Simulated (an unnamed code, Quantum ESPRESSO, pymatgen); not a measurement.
**NiS (Millerite): is the PBEsol cell converged?**

The experiment: a structure determination of NiS (Millerite) (Canadian Mineralogist 12 253 1974; from the Crystallography Open Database) gives coordinates of symmetry R3m and, in the standard setting, a = 9.6190 Å, c = 3.1499 Å; the temperature isn't stated. Of 1 other database entry left by a screen for date, conditions and known doubts (one for each paper, copies merged, outliers from papers on other subjects dropped), 1 agrees within 0.3 % on the edges; its volume differs by -0.5 %. The database also has entries of this formula in P6_3/mmc and P6_3mc, which weren't examined. The calculations give a static lattice, without the thermal and zero-point expansion that the measured cell holds, so a cell somewhat smaller than measured can be the better one. Before PBEsol is judged against this, how far do numerical settings move its result?

Calculated with the unnamed code; plane-wave DFT, scalar-relativistic, without spin-orbit coupling; levels PBEsol, program as each step says.

Most raw output is cut from this account.

### 1. Starting point

Symmetry: R3m, No. 160, trigonal system. The conventional cell has a = 9.619 Å, b = 9.619 Å, c = 3.150 Å, α = 90.00°, β = 90.00°, γ = 120.00°. Ni has 5 S at 2.26 to 2.38 Å nearest. S has 5 Ni at 2.26 to 2.38 Å nearest. Farther neighbours and most contacts between anions are not listed.

As a file:

```cif
data_structure
_symmetry_space_group_name_H-M 'P 1'
_symmetry_Int_Tables_number 1
_cell_length_a 5.6519
_cell_length_b 5.6519
_cell_length_c 5.6519
_cell_angle_alpha 116.630
_cell_angle_beta 116.630
_cell_angle_gamma 116.630
_cell_volume 84.13
loop_
_atom_site_label
_atom_site_type_symbol
_atom_site_fract_x
_atom_site_fract_y
_atom_site_fract_z
_atom_site_occupancy
Ni1 Ni 0.00019 0.26362 0.00019 1
Ni2 Ni 0.00019 0.00019 0.26362 1
Ni3 Ni 0.26362 0.00019 0.00019 1
S4 S 0.72880 0.39160 0.72880 1
S5 S 0.72880 0.72880 0.39160 1
S6 S 0.39160 0.72880 0.72880 1
```

### 2. PBEsol, the base run

The work starts with PBEsol at the base settings of this series. The cutoff is 420 eV.

The input, input.yaml:

```yaml
crystal:
  lattice:
    - [4.8095, 2.7767661197, 1.0499666667]
    - [-4.8095, 2.7767661197, 1.0499666667]
    - [0.0, -5.5535322393, 1.0499666667]
  atoms:
    - { symbol: Ni, position: [0.00019, 0.26362, 0.00019], spin: 1.0 }
    - { symbol: Ni, position: [0.00019, 0.00019, 0.26362], spin: 1.0 }
    - { symbol: Ni, position: [0.26362, 0.00019, 0.00019], spin: 1.0 }
    - { symbol: S, position: [0.7288, 0.3916, 0.7288] }
    - { symbol: S, position: [0.7288, 0.7288, 0.3916] }
    - { symbol: S, position: [0.3916, 0.7288, 0.7288] }
magnetization:
  spin_polarized: true
kpoints:
  mp_grid: { grid: [9, 9, 9] }
scf:
  occupations: { method: fermi_dirac, width: 0.05 }
hamiltonian:
  xc: pbesol
  pseudopotentials: { kind: paw, paw: { folder: soft_1 }, xc_functional: pbe }
relax:
  f_tol: 0.01
  max_steps: 60
  cell: { stress_tol: 0.02 }
output:
  forces: true
  stress: true
  write_density: true
  write_potential: true
  elf: true
  volumetric_format: npy
```

Run with:

```sh
$ dft run input.yaml --threads 4 --pin off --max-ram 10240MiB --backend cpu --events-out ev --progress --plain --runs-dir out
```

Wall time 2.3 min (4 threads of Arm Neoverse V2, shared host); peak memory 0.73 GiB; 9 min of CPU time.

The PAW files were generated with PBE; the program regenerates their frozen core and local potential for this functional.

The steps of the relaxation:

| step | energy less that of the first step (eV) | largest force component (eV/Å) | pressure (GPa) | volume (Å³) |
| --- | --- | --- | --- | --- |
| 1 | 0.0000 | 0.1757 | -7.89 | 84.13 |
| 2 | -0.1026 | 0.0901 | -3.90 | 81.39 |
| 3 | -0.1327 | 0.0241 | 0.60 | 78.81 |
| 4 | -0.1325 | 0.0576 | 0.17 | 78.95 |
| 5 | -0.1332 | 0.0082 | 0.27 | 78.96 |
| 6 | -0.1332 | 0.0005 | 0.00 | 79.10 |
| 7* | -0.1312 | 0.0006 | 0.01 | 79.10 |

Relaxation steps marked * repeat the geometry before them on a plane-wave basis chosen anew for their cell, so energy and pressure can jump there. Relaxation step 4 was tried and not accepted.

Forces are held to the 6 operations that the run works with; a distortion that breaks them can't arise in this run.

| conventional cell, symmetrised | before | after | change |
| --- | --- | --- | --- |
| a (Å) | 9.619 | 9.411 | -2.2 % |
| b (Å) | 9.619 | 9.411 | -2.2 % |
| c (Å) | 3.150 | 3.094 | -1.8 % |
| volume (Å³/atom) | 14.02 | 13.18 | -6.0 % |

The atoms that moved most (Å, as changes of fractional coordinates times the final cell):

| atom | dx | dy | dz | length |
| --- | --- | --- | --- | --- |
| Ni2 | 0.000 | -0.007 | 0.010 | 0.012 |
| Ni1 | -0.006 | 0.003 | 0.010 | 0.012 |
| Ni3 | 0.006 | 0.003 | 0.010 | 0.012 |
| S4 | -0.001 | 0.000 | -0.010 | 0.010 |
| S6 | 0.001 | 0.000 | -0.010 | 0.010 |
| S5 | 0.000 | -0.001 | -0.010 | 0.010 |

Final coordinates:

```xyz
6
Lattice="4.7055 2.7167 1.0313 -4.7055 2.7167 1.0313 0.0000 -5.4334 1.0313" Properties=species:S:1:pos:R:3 pbc="T T T"
Ni   -1.2453    0.7190    0.2826
Ni    0.0000   -1.4379    0.2826
Ni    1.2453    0.7190    0.2826
S     1.5861   -0.9157    1.8967
S     0.0000    1.8315    1.8967
S    -1.5861   -0.9157    1.8967
```

Conventional cell: a = 9.4109 Å (-2.16 %), c = 3.0938 Å (-1.78 %); volume 13.183 Å³ an atom; the starting moments died out.

PBEsol: volume error -6.0 %.

### 3. PBEsol, k-mesh 7×7×7

This run takes the base input with another k-mesh, to see whether the cell has converged in Brillouin-zone sampling.

input.yaml: that of step 2 with these lines changed.

```diff
@@ -15,3 +15,3 @@
 kpoints:
-  mp_grid: { grid: [9, 9, 9] }
+  mp_grid: { grid: [7, 7, 7] }
 scf:
@@ -28,5 +28 @@
   stress: true
-  write_density: true
-  write_potential: true
-  elf: true
-  volumetric_format: npy
```

Wall time 66 s (4 threads); peak memory 0.55 GiB; 4.3 min of CPU time.

Conventional cell: a = 9.4000 Å (-2.28 %), c = 3.1016 Å (-1.53 %); volume 13.185 Å³ an atom; the starting moments died out.

PBEsol, k-mesh 7×7×7: volume error -6.0 %, against -6.0 % for PBEsol; the edges move by 0.25 % at most.

### 4. PBEsol, cutoff 300 eV

This run takes the base input with another plane-wave cutoff. Stress converges more slowly with the basis than energy does, so cells feel a low cutoff first.

input.yaml: that of step 3 with these lines changed.

```diff
@@ -15,3 +15,3 @@
 kpoints:
-  mp_grid: { grid: [7, 7, 7] }
+  mp_grid: { grid: [9, 9, 9] }
 scf:
@@ -28 +28,3 @@
   stress: true
+basis:
+  ecutwfc: 300
```

Run time: 3.6 min. Hardware: 4 threads; peak memory 0.64 GiB; 14 min of CPU time.

Conventional cell: a = 9.4549 Å (-1.71 %), c = 3.0979 Å (-1.65 %); volume 13.324 Å³ an atom; the starting moments died out.

PBEsol, cutoff 300 eV: volume error -5.0 %, against -6.0 % for PBEsol; the edges move by 0.47 % at most.

### 5. PBEsol, cutoff 600 eV

input.yaml: that of step 4 with these lines changed.

```diff
@@ -29,2 +29,2 @@
 basis:
-  ecutwfc: 300
+  ecutwfc: 600
```

The job ended after 3 min (4 threads; peak memory 1 GiB).

Conventional cell: a = 9.4108 Å (-2.16 %), c = 3.0937 Å (-1.78 %); volume 13.182 Å³ an atom; the starting moments died out.

PBEsol, cutoff 600 eV: volume error -6.0 %, against -6.0 % for PBEsol; the edges move by 0.00 % at most.

### 6. PBEsol, no spin

Spin polarisation is switched off, as a check that the run whose moments died equals one without spin.

input.yaml, the sections that differ from step 5:

```yaml
crystal:
  lattice:
    - [4.8095, 2.7767661197, 1.0499666667]
    - [-4.8095, 2.7767661197, 1.0499666667]
    - [0.0, -5.5535322393, 1.0499666667]
  atoms:
    - { symbol: Ni, position: [0.00019, 0.26362, 0.00019] }
    - { symbol: Ni, position: [0.00019, 0.00019, 0.26362] }
    - { symbol: Ni, position: [0.26362, 0.00019, 0.00019] }
    - { symbol: S, position: [0.7288, 0.3916, 0.7288] }
    - { symbol: S, position: [0.7288, 0.7288, 0.3916] }
    - { symbol: S, position: [0.3916, 0.7288, 0.7288] }
scf:
  occupations: { method: fermi_dirac, width: 0.05 }
  max_iter: 80
relax:
  f_tol: 0.01
  max_steps: 30
  cell: { stress_tol: 0.02 }
# kpoints, hamiltonian, output: as in step 5
# magnetization: removed
# basis: removed
```

Run time: 47 s. Hardware: 4 threads; peak memory 0.54 GiB.

Conventional cell: a = 9.4110 Å (-2.16 %), c = 3.0938 Å (-1.78 %); volume 13.183 Å³ an atom.

PBEsol, no spin: volume error -6.0 %, against -6.0 % for PBEsol; the edges move by 0.00 % at most, and both runs are without moments.

### 7. PBEsol, k-mesh 1×1×1

The next run changes the settings shown in the input.

input.yaml, the sections that differ from step 6:

```yaml
crystal:
  lattice:
    - [4.8095, 2.7767661197, 1.0499666667]
    - [-4.8095, 2.7767661197, 1.0499666667]
    - [0.0, -5.5535322393, 1.0499666667]
  atoms:
    - { symbol: Ni, position: [0.00019, 0.26362, 0.00019], spin: 1.0 }
    - { symbol: Ni, position: [0.00019, 0.00019, 0.26362], spin: 1.0 }
    - { symbol: Ni, position: [0.26362, 0.00019, 0.00019], spin: 1.0 }
    - { symbol: S, position: [0.7288, 0.3916, 0.7288] }
    - { symbol: S, position: [0.7288, 0.7288, 0.3916] }
    - { symbol: S, position: [0.3916, 0.7288, 0.7288] }
magnetization:
  spin_polarized: true
kpoints:
  mp_grid: { grid: [1, 1, 1] }
# scf, hamiltonian, relax, output: as in step 6
```

Elapsed: 21 s, on 4 threads; peak memory 0.38 GiB.

The run stopped without converging, so none of its numbers is a property of the system.

The program's message: “Error: variable-cell relaxation did not converge after 30 `relax_step` rows, as none of its last 1 fresh-basis SCF(s) at a relaxed cell met both thresholds with a finite energy. The last misses `relax …”

The fault put into the input: one k-point for a small cell (grid = [1, 1, 1]).

So few k-points sample the bands at unrepresentative places. The cure is a mesh converged for this cell size.

### 8. All runs together

| run | Δa (%) | Δc (%) | c/a | ΔV (%) | largest atom shift from the start (Å) | wall time |
| --- | --- | --- | --- | --- | --- | --- |
| PBEsol | -2.16 | -1.78 | 0.3287 | -6.0 | 0.012 | 2.3 min |
| PBEsol, k-mesh 7×7×7 | -2.28 | -1.53 | 0.3300 | -6.0 | 0.012 | 66 s |
| PBEsol, cutoff 300 eV | -1.71 | -1.65 | 0.3277 | -5.0 | 0.014 | 3.6 min |
| PBEsol, cutoff 600 eV | -2.16 | -1.78 | 0.3287 | -6.0 | 0.012 | 3 min |
| PBEsol, no spin | -2.16 | -1.78 | 0.3287 | -6.0 | 0.012 | 47 s |

The measured c/a is 0.3275. Shifts are changes of fractional coordinates times the final cell. The unnamed code times are on 4 threads of Arm Neoverse V2, shared host.

### 9. Results

```json
{"measured volume": "14.022 Å³ an atom", "PBEsol, base settings": "13.183 Å³ an atom (-6.0 %)", "range over the runs of the table": "-6.0 to -5.0 %"}
```

What this shows: Among the runs of the table, settings move the PBEsol volume by 1.0 points at most (PBEsol, cutoff 300 eV) and single edges by 0.46 %, against a volume error of -6.0 % in the base run. A higher cutoff moves no edge by more than 0.01 %; the mesh wasn't tightened in the runs shown. Thermal and zero-point motion add to the measured volume, from a few tenths of a percent in stiff or open networks to a few percent in soft salts, soft metals and crystals of the lightest elements. A static lattice lacks it, so the fair target lies below the measured volume, by an amount that wasn't calculated. The other entries differ from the reference by up to 0.5 % in volume. The series held 14 more runs that this account leaves out, of which 5 used unsound settings on purpose and 3 others didn't finish. Their results may lie outside the ranges given here.

[Logs are printed without paths, hosts, clocks, repeated set-up lines and the standing remarks that a program may print on its own settings, such as how far it seeks lower states.]

[Hosts, paths, dates, database ids (printed as entryN), source tags and the programs' standing remarks are cut or masked in the printed files.]

[Quantum ESPRESSO's closing line is left out.]

[This study's Quantum ESPRESSO runs used version 7.5.]
